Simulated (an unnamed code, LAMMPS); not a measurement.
# Energy and forces of liquid Mg44Si45Fe11 (at. %) at 1650 K (62 atoms)

Wanted: forces and levels of liquid Mg44Si45Fe11 (at. %) at 1650 K (62 atoms).

Calculated with the unnamed code; Kohn-Sham DFT, PBEsol, PAW (set soft_2), plane waves.

## (1) The structure

The cell holds 62 atoms: 27 Mg, 28 Si and 7 Fe. Cell: a = 12.196 Å, b = 12.196 Å, c = 12.196 Å, α = 90.0°, β = 90.0°, γ = 90.0°. 62 atoms (27 Mg, 28 Si, 7 Fe) placed at random at 2.32 g/cm³, melted at 2000 K for 10 ps at fixed volume with the MEAM Al-Si-Mg-Cu-Fe potential (Jelinek et al., Phys. Rev. B 85, 245102 (2012)). Snapshot at the end of a hold of 10 ps at 1650 K and zero pressure.

What the set-up can't give: The network of bonds at the start is that of the classical potential that made the cell, and needn't be the one that DFT or experiment would give. The Brillouin zone is sampled at Γ only, in a cell whose shortest periodic width is 12 Å.

## (2) How the cell was made

A classical potential supplies the starting structure, since it reaches far longer times than DFT.

This step: classical MD, MEAM Al-Si-Mg-Cu-Fe potential (Jelinek et al., Phys. Rev. B 85, 245102 (2012)) (LAMMPS 22 Jul 2025 - Update 4).

Contents of in.lmp:

```
# melt-quench of Mg27Si28Fe7
units metal
atom_style atomic
boundary p p p
region box block 0 10.9515 0 10.9515 0 10.9515
create_box 3 box
mass 1 24.3050   # Mg
mass 2 28.0850   # Si
mass 3 55.8450   # Fe
create_atoms 1 random 27 83463 NULL overlap 1.99 maxtry 2000
create_atoms 2 random 28 83470 NULL overlap 1.99 maxtry 2000
create_atoms 3 random 7 83477 NULL overlap 1.99 maxtry 2000
pair_style meam
pair_coeff * * library.meam AlS SiS MgS CuS FeS AlSiMgCuFe.meam MgS SiS FeS
neigh_modify delay 0 every 1 check yes
thermo_style custom step time temp pe press density
thermo_modify norm yes
timestep 0.002
thermo 100
min_style cg
minimize 1e-4 1e-4 200 2000
reset_timestep 0
velocity all create 2000 83464 mom yes dist gaussian
fix lim all nve/limit 0.05
fix lan all langevin 2000 2000 0.2 83465 zero yes
thermo 500
run 1000 post no
unfix lim
unfix lan
thermo 833
fix md all nvt temp 2000 2000 0.2
run 5000 post no
unfix md
thermo 833
fix md all npt temp 2000 1650 0.2 iso 0 0 2
run 2500 post no
unfix md
compute msd all msd com yes
thermo 1250
fix md all npt temp 1650 1650 0.2 iso 0 0 2
run 5000 post no
print "== T1650: mean square displacement over the hold $(c_msd[4]:%.2f) A^2"
unfix md
uncompute msd
write_dump all custom T1650.dump id type xs ys zs modify sort id
```

On the command line:

```
$ lmp -in in.lmp -log none -nocite
```

Numbers of over 12 decimals in the logs are rounded to 6 here.

Log:

```text
LAMMPS (22 Jul 2025 - Update 4)
Created orthogonal box = (0 0 0) to (10.9515 10.9515 10.9515)
Created 27 atoms
Created 28 atoms
Created 7 atoms
   Step          Time           Temp          PotEng         Press         Density
         0   0              0             -1.6475151      202804.91      2.3180682
        39   0.078          0             -2.8025789     -1413.3564      2.3180682
Minimization stats:
  Stopping criterion = energy tolerance
  Energy initial, next-to-last, final =
       -1.647515104865  -2.80247926130629  -2.80257892612616
[... 16 lines left out ...]
   Step          Time           Temp          PotEng         Press         Density
[... 5 lines left out ...]
   Step          Time           Temp          PotEng         Press         Density
[... 2 lines left out ...]
     10000   20             1623.0678     -2.6526729     -24527.174      1.7168559
     11250   22.5           1647.5497     -2.7143389     -13877.829      2.0045376
     12500   25             1649.867      -2.6817211      7796.6651      1.8954661
     13500   27             1416.0706     -2.7296397     -10093.674      1.6782704
== T1650: mean square displacement over the hold 75.37 A^2
```

## (3) Plane-wave single point

One self-consistent run at the given positions yields energy and forces.

Contents of input.yaml:

```yaml
crystal:
  lattice:
    - [12.19631, 0.0, 0.0]
    - [0.0, 12.19631, 0.0]
    - [0.0, 0.0, 12.19631]
  atoms:
    - { symbol: Mg, position: [0.75239, 0.14237, 0.96349] }
    - { symbol: Mg, position: [0.95056, 0.98036, 0.26666] }
    - { symbol: Mg, position: [0.75668, 0.36114, 0.14943] }
    - { symbol: Mg, position: [0.18439, 0.03587, 0.22016] }
    - { symbol: Mg, position: [0.39181, 0.26564, 0.44549] }
    - { symbol: Mg, position: [0.945, 0.72379, 0.55994] }
    - { symbol: Mg, position: [0.15298, 0.39407, 0.67658] }
    - { symbol: Mg, position: [0.14824, 0.7623, 0.7818] }
    - { symbol: Mg, position: [0.71722, 0.62667, 0.33284] }
    - { symbol: Mg, position: [0.95401, 0.66688, 0.02101] }
    - { symbol: Mg, position: [0.84542, 0.05699, 0.74892] }
    - { symbol: Mg, position: [0.26768, 0.44879, 0.86324] }
    - { symbol: Mg, position: [0.05883, 0.16611, 0.05565] }
    - { symbol: Mg, position: [0.52065, 0.43846, 0.72717] }
    - { symbol: Mg, position: [0.98703, 0.32287, 0.84313] }
    - { symbol: Mg, position: [0.57572, 0.27739, 0.29435] }
    - { symbol: Mg, position: [0.1467, 0.9908, 0.61188] }
    - { symbol: Mg, position: [0.29606, 0.33371, 0.176] }
    - { symbol: Mg, position: [0.56593, 0.5455, 0.96618] }
    - { symbol: Mg, position: [0.73881, 0.08374, 0.39506] }
    - { symbol: Mg, position: [0.39749, 0.18019, 0.84891] }
    - { symbol: Mg, position: [0.67557, 0.55094, 0.56799] }
    - { symbol: Mg, position: [0.58176, 0.93033, 0.68893] }
    - { symbol: Mg, position: [0.96129, 0.5587, 0.39598] }
    - { symbol: Mg, position: [0.96445, 0.28875, 0.39796] }
    - { symbol: Mg, position: [0.78162, 0.61869, 0.79425] }
    - { symbol: Mg, position: [0.73587, 0.23948, 0.60491] }
    - { symbol: Si, position: [0.71162, 0.37573, 0.91408] }
    - { symbol: Si, position: [0.40623, 0.72416, 0.53876] }
    - { symbol: Si, position: [0.83562, 0.16942, 0.19116] }
    - { symbol: Si, position: [0.53682, 0.40345, 0.4861] }
    - { symbol: Si, position: [0.32196, 0.44226, 0.56262] }
    - { symbol: Si, position: [0.29924, 0.02765, 0.45639] }
    - { symbol: Si, position: [0.08682, 0.40967, 0.16989] }
    - { symbol: Si, position: [0.11401, 0.74799, 0.39677] }
    - { symbol: Si, position: [0.72797, 0.77132, 0.58608] }
    - { symbol: Si, position: [0.24727, 0.2595, 0.938] }
    - { symbol: Si, position: [0.33558, 0.74962, 0.17342] }
    - { symbol: Si, position: [0.82917, 0.40741, 0.72389] }
    - { symbol: Si, position: [0.88367, 0.46431, 0.97554] }
    - { symbol: Si, position: [0.8293, 0.81704, 0.38737] }
    - { symbol: Si, position: [0.55577, 0.35866, 0.07214] }
    - { symbol: Si, position: [0.75395, 0.40237, 0.37318] }
    - { symbol: Si, position: [0.51168, 0.05471, 0.44778] }
    - { symbol: Si, position: [0.27208, 0.49888, 0.37991] }
    - { symbol: Si, position: [0.11244, 0.53884, 0.96063] }
    - { symbol: Si, position: [0.36547, 0.92658, 0.63119] }
    - { symbol: Si, position: [0.41705, 0.91929, 0.30386] }
    - { symbol: Si, position: [0.94082, 0.73893, 0.24231] }
    - { symbol: Si, position: [0.37084, 0.61204, 0.73315] }
    - { symbol: Si, position: [0.19065, 0.62478, 0.12369] }
    - { symbol: Si, position: [0.91744, 0.50905, 0.18247] }
    - { symbol: Si, position: [0.51007, 0.65164, 0.20361] }
    - { symbol: Si, position: [0.1859, 0.21698, 0.54027] }
    - { symbol: Si, position: [0.51451, 0.2013, 0.60996] }
    - { symbol: Fe, position: [0.29563, 0.75483, 0.35354], spin: 2.2 }
    - { symbol: Fe, position: [0.13352, 0.57397, 0.28734], spin: 2.2 }
    - { symbol: Fe, position: [0.13129, 0.78172, 0.21398], spin: 2.2 }
    - { symbol: Fe, position: [0.34164, 0.56499, 0.21909], spin: 2.2 }
    - { symbol: Fe, position: [0.42771, 0.58467, 0.41059], spin: 2.2 }
    - { symbol: Fe, position: [0.24406, 0.62805, 0.51442], spin: 2.2 }
    - { symbol: Fe, position: [0.50862, 0.78179, 0.38823], spin: 2.2 }
magnetization:
  spin_polarized: true
kpoints:
  mp_grid: { grid: [1, 1, 1] }
hamiltonian:
  xc: pbesol
scf:
  occupations: { method: gaussian, width: 0.05 }
  lower_state_search: "off"
output:
  forces: true
  stress: true
  populations: true
  dos:
    method: { smearing: { sigma: 0.15 } }
    de: 0.1
    projected: { site_lists: { Fe: [Fe], Mg: [Mg], Si: [Si] } }
  eigenvalues: true
  write_density: true
  write_potential: true
  volumetric_format: npy
```

On the command line:

```
$ dft run input.yaml --threads 8 --pin off --max-ram 15872MiB --backend cpu --events-out ev --progress --plain --runs-dir out
```

Log:

```text
Engine: dft, aarch64-unknown-linux-gnu
Pseudopotentials: kind: paw
Pseudopotential: Mg, paw, valence charge 10, recommended cutoff 420 eV (normal), Mg.paw
Pseudopotential: Si, paw, valence charge 4, recommended cutoff 420 eV (normal), Si.paw
Pseudopotential: Fe, paw, valence charge 16, recommended cutoff 420 eV (normal), Fe.paw
Functional definition: PBEsol
  exchange = pbesol_x
  correlation = pbesol_c
Crystal: 62 atoms, lattice volume = 1814.201 Å³
Basis set: ecut = 420 eV, 35513 PW (Γ), exchange–correlation on 180×180×180 points (8 copies of the dense FFT grid, shifted against one another)
Bands: 317, of which v1, the nominal top of the filled ones, is band 247 counted from 1 (246 counted from 0)
Symmetry: 1 space group operations
Space group: P1 (ITA 1), of the structure as read, at distance tolerance 1.2e-4 Å
Magnetic group: BNS 1.1 (UNI 1), of the structure as read, at distance tolerance 1.2e-4 Å
k-points: 1
Non-local potential: Mg, projectors of the file, l = 0: 3, l = 1: 2, l = 2: 1
Non-local potential: Si, projectors of the file, l = 0: 2, l = 1: 2, l = 2: 2
Non-local potential: Fe, projectors of the file, l = 0: 3, l = 1: 2, l = 2: 3, l = 3: 1
PAW form: soft (Blöchl's): semilocal exchange-correlation on the pseudo side does not see the compensation charge
PAW frozen core: Mg, regenerated for the run's functional, and the local potential with it (the file was generated under x = pbe(κ = 0.804, μ = 0.219515), c = pbe(β = 0.066725))
[...]
E_closure    = 0.000000  (closes the sum)
  Σ components = -100131.589926   (vs F -100131.589926, Δ=0.00e0)
--- Forces (eV/Å), atoms counted from 1 ---
  atom   1  Mg     0.16797554     0.59508880     0.64909993
  atom   2  Mg    -0.21054804    -0.09196674    -0.19833607
  atom   3  Mg     0.34864824    -0.01570632    -0.01568333
  atom   4  Mg     0.80595259    -0.51451865     0.59873327
  atom   5  Mg    -1.47831578    -0.97407362    -0.45335079
  atom   6  Mg     0.21310085     0.58897551     0.63658243
  atom   7  Mg    -0.77533571    -0.22221327    -0.40791878
  atom   8  Mg     0.29860623    -0.49433628    -0.34559610
[...]
atom  13  Mg    -0.25012363     0.60571596     0.26309050
  atom  14  Mg    -0.05800308    -0.42132266    -0.17713068
[...]
atom  61  Fe     0.07498166    -0.00315541    -0.26114608
  atom  62  Fe    -0.03272568    -1.05812330     0.10158526
  max |Σ_I F_I| component: 3.73e-5 eV/Å
--- Stress (GPa, compression-positive) ---
       -4.912310       0.169733      -0.172572
        0.169733      -5.780871       0.214065
       -0.172572       0.214064      -5.137662
  P = ⅓ Tr σ = -5.2769 GPa (-52.769 kbar)
--- Band table (eV) ---
  k-point 0 ↑: bands = ["-84.3359", "-84.2692", "-84.2604", "-84.0558", [... 301 levels ...], "6.5774", "6.6061", "6.6623", "6.7352", "6.8191", "6.8468", "6.9039", "6.9848", "7.0038", "7.0378", "7.0998", "7.1171"]
  k-point 0 ↓: bands = ["-82.0008", "-81.9091", "-81.8725", "-81.8342", [... 301 levels ...], "6.6598", "6.7146", "6.7508", "6.7931", "6.9056", "6.9615", "6.9994", "7.0611", "7.1006", "7.1349", "7.1483", "7.2358"]
--- Löwdin populations: 62 sites ---
  site symbol       q [e]    m [muB]
     0     Mg      9.1334    -0.0226
     1     Mg      8.8924    -0.0247
     2     Mg      8.6245     0.0001
[...]
61     Fe     15.5405     2.4638
  spilling = 0.016131 (of n_electrons = 494.000000)
[key lines of the parts left out:]
SCF converged after 64 iterations
Magnetization: 12.2781 μB (253.1390 up, 240.8610 down)
Free energy (F): -100131.589926 eV
Fermi energy:    3.525780 eV
```

Run time: 76 s. Hardware: 8 threads of Arm Neoverse V1, shared host; peak memory 3.4 GiB.

The program notes that the exchange-correlation potential is rough where the density is thin.

The run gave:

```yaml
free_energy: -100131.5899 eV
free_energy_per_atom: -1615.0256 eV/atom
scf_cycles: 64
pressure: -5.277 GPa
r_m_s_force_component: 0.5461 eV/Å
longest_force: 2.409 eV/Å
fermi_energy: 3.526 eV
levels_partly_filled_by_over_2_per_cent: 5
total_moment: 12.28 μB
absolute_moment: 17.41 μB
spilling_of_the_projection: 0.01613
```

Length of the force by element:

```csv
element,coordination,atoms,mean length of the force (eV/Å),spread,least,most
Fe,all,7,0.878,0.553,0.272,1.73
Mg,all,27,0.686,0.465,0.196,2.16
Si,all,28,0.942,0.402,0.231,2.41
```

Magnetic moments by element:

```csv
element,coordination,atoms,mean moment (μB),spread,least,most
Fe,all,7,1.87,0.319,1.19,2.27
Mg,all,27,-0.0034,0.0059,-0.0138,0.0111
Si,all,28,-0.0232,0.0242,-0.0742,0.0175
```

States in the cell by windows of 1 eV, zero at the Fermi level; the larger projections on atomic orbitals stand beside the total:

```csv
from (eV),to (eV),total up,total down,Si p,Fe d,Si s,Mg s
-14,-11,0.0,0.0,0.0,0.0,0.0,0.0
-11,-10,1.5,1.6,0.3,0.0,1.9,0.2
-10,-9,4.2,4.2,1.4,0.1,5.9,0.6
-9,-8,3.8,3.8,1.2,0.2,5.2,0.6
-8,-7,8.3,8.3,2.9,0.4,11.3,1.6
-7,-6,6.0,5.7,2.3,0.5,7.9,0.8
-6,-5,4.1,4.3,2.1,0.5,5.1,0.5
-5,-4,6.9,5.6,6.9,1.5,1.1,2.2
-4,-3,16.4,12.9,15.6,5.7,1.9,4.9
-3,-2,23.4,15.7,17.5,13.0,1.8,5.4
-2,-1,25.3,19.9,18.8,16.8,1.9,5.1
-1,0,17.8,23.3,18.9,10.9,2.0,5.1
0,1,16.9,25.2,15.7,11.1,2.1,6.0
1,2,15.7,17.3,12.6,3.7,1.7,5.0
2,3,18.9,19.0,11.8,1.9,1.4,5.0
```

The stored curve holds about 223 of the 494 electrons; the rest, give or take the few that broadening carries across the Fermi level, lie in deeper levels below its range.

The levels nearest the highest filled one (over half full), pooled over k-points and spins:

```csv
level less the highest filled one (eV),occupation
-0.105,0.999
-0.0974,0.999
-0.0929,0.998
-0.0524,0.958
-0.0478,0.945
0,0.599
0.0285,0.289
0.0412,0.181
0.0837,0.017
0.0861,0.014
0.191,0
0.191,0
```

Spin density in the ab plane at fractional z = 0.387, with atoms of Mg and Si and Fe within 0.2 Å of it.

Ten even steps from '0' (0.0 e/Å³) to '9' (3.2 e/Å³), each cell a mean:
```
0000000000000000000000000000000000
0000000000000000000000000000000000
0000000000000000000000000000000000
0000000000000000000000000000000000
0000000001100000485100000000000000
0000000002420000595100000000000000
0000000001210000010000000000000000
0000000000000000000000000000000000
0000000000000010000000000000000000
0000000000000265100000000000000000
0000000000000133100000000000000000
0000000000000000000000000000000000
0000000000000000000000000000000000
0000000000000000000000000000000000
0000000000000000000000000000000000
0000000000000000000000000000000000
0000000000000000000000000000000000
0000000000000000000000000000000000
0000000000000000000000000000000000
0000000000000000000000000000000000
0000000000000000000000000000000000
0000000000000000000000000000000000
0000000000000000000000000000000000
0000000000000000000000000000000000
```
Columns run along a (12.2 Å), rows up along b (12.2 Å). Atoms in or near the plane, at fractional coordinates: Mg at (0.74, 0.08), Mg at (0.96, 0.56), Mg at (0.96, 0.29), Si at (0.11, 0.75), Si at (0.83, 0.82), Si at (0.75, 0.40), Si at (0.27, 0.50), Fe at (0.51, 0.78).

Electrostatic potential energy in the ab plane at fractional z = 0.387, with atoms of Mg and Si and Fe within 0.2 Å of it. With pseudopotentials it is smooth inside the atoms' cores, unlike the true potential.

Ten even steps from '0' (-51 eV) to '9' (8 eV), each cell a mean:
```
9999999998888888899999999999999999
9999999999999888999999999999999999
9999999999999888999999999987678999
9999999999999998656899999851016899
9874468875468995101489999840005899
9730026851126985100489999975357999
9840037863247998645899999998899999
9986678998889998999999887889999999
8999999999998645799999865678999888
5899999998986200489999876789998522
3799999854577312589999988899997200
6899998500058877899999999999998633
8999998610158999999999997668999888
9999999876789999999999973004799999
9999999999999999999999972003799988
7899999999999899999999986457898755
3799999999987778999889999899998400
4799999999987568899889999999998410
8899999999988788999999999999999876
9999999999999999999999998899999999
9999999999999999999999975468999999
9999999999899998877899850016899999
9999999987778998656899862027899999
9999999987678998777899987778999999
```
Columns run along a (12.2 Å; values clipped at the 3rd and 97th percentile), rows up along b (12.2 Å). Atoms in or near the plane, at fractional coordinates: Mg at (0.74, 0.08), Mg at (0.96, 0.56), Mg at (0.96, 0.29), Si at (0.11, 0.75), Si at (0.83, 0.82), Si at (0.75, 0.40), Si at (0.27, 0.50), Fe at (0.51, 0.78).

The cell holds a total moment of 12.3 μB; no search proves this magnetic order the lowest. Within 0.4 eV of the Fermi level the largest share is Si p (49 % of the projected weight).

## (4) Distances and neighbours

These statistics describe the geometry on which the runs were made.

Density 1.68 g/cm³, 29.26 Å³ an atom.

g(r), total and by pair (bins of 0.2 Å):

```csv
r (Å),total,Si-Si,Si-Mg,Si-Fe,Mg-Mg,Mg-Fe,Fe-Fe
2.10,0.08,0.00,0.00,0.78,0.00,0.00,0.00
2.30,1.15,0.00,0.18,10.54,0.00,0.00,0.00
2.50,1.44,2.44,0.90,4.03,0.00,0.62,8.90
2.70,2.41,2.75,3.23,1.49,0.26,0.00,29.17
2.90,2.01,1.96,3.06,0.93,1.15,0.45,3.56
3.10,0.96,0.20,0.87,1.53,1.65,0.38,6.04
3.30,1.01,0.69,1.50,0.32,0.92,0.71,0.00
3.50,0.86,0.44,1.02,1.52,0.96,0.32,0.00
3.70,1.04,1.77,0.55,0.82,1.29,1.13,2.18
3.90,1.14,0.86,1.06,0.48,1.70,1.02,5.83
4.10,0.93,1.11,0.46,1.78,0.95,1.36,1.82
4.30,0.89,1.28,0.62,1.59,0.86,0.41,1.57
4.50,1.07,1.18,0.89,1.99,1.16,0.58,0.00
4.70,1.08,0.91,1.12,0.83,1.27,1.40,0.00
4.90,1.12,1.22,0.71,1.54,1.82,0.81,1.19
5.10,0.92,0.71,1.06,1.14,0.91,0.58,1.15
5.30,0.97,1.06,1.06,1.04,0.70,0.82,1.02
5.50,1.04,1.34,0.97,0.85,0.93,1.26,0.00
5.70,1.00,0.52,1.15,0.89,1.27,1.16,0.00
5.90,0.95,1.17,0.93,0.95,0.85,0.88,0.00
```

The surroundings of Si37, which bears the longest force, nearest first, numbered as they follow in the input and with coordinates relative to it.

```csv
atom,x,y,z,distance (Å),moment (μB),Fx,Fy,Fz (eV/Å)
Si37,0.00,0.00,0.00,0.00,-0.01,-2.04,-0.02,1.29
Mg21,1.83,-0.97,-1.09,2.34,0.00,1.53,-0.52,-1.44
Mg12,0.25,2.31,-0.91,2.49,0.00,1.19,0.60,0.10
Mg13,-2.30,-1.14,1.43,2.94,-0.01,-0.25,0.61,0.26
Mg18,0.60,0.91,2.90,3.10,0.00,0.23,-0.01,-0.34
Mg15,-3.17,0.77,-1.16,3.47,-0.01,0.48,-0.29,0.31
Mg7,-1.15,1.64,-3.19,3.77,0.00,-0.78,-0.22,-0.41
Si46,-1.64,3.41,0.28,3.79,0.02,-0.75,0.06,0.45
Si34,-1.96,1.83,2.83,3.90,-0.02,-0.03,1.18,0.21
```

## (5) What came out

```yaml
free_energy_per_atom: -1615.0256 eV/atom
pressure: -5.277 GPa
r_m_s_force_component: 0.5461 eV/Å
wall_time_of_the_1_dft_run: 76 s
```

What this shows: 5 levels are partly filled, by over 2 % (at Γ alone): no clear gap opens at this level. The cell holds a total moment of 12.3 μB; no search proves this magnetic order the lowest.

Caveats: In the spin-polarised runs the search for a state of lower energy was switched off. The force components of 0.55 eV/Å r.m.s. hold both thermal displacement and the mismatch between the potential that made the cell and DFT. The run was spin polarised, started with 7 parallel moments, ending at 12.3 μB in the cell; that starting order needn't be the real material's, and it bears on forces, charges and levels. The moments were started parallel, whereas the real liquid is a paramagnet at this temperature. The pressure of -5.3 GPa is that of one thermal frame, in which the classical model's bond lengths enter as well as the volume, without the kinetic term.

[Logs are printed without paths, hosts, clocks, repeated set-up lines and the standing remarks that a program may print on its own settings, such as how far it seeks lower states.]

[Hosts, paths, dates, database ids (printed as entryN), source tags and the programs' standing remarks are cut or masked in the printed files.]
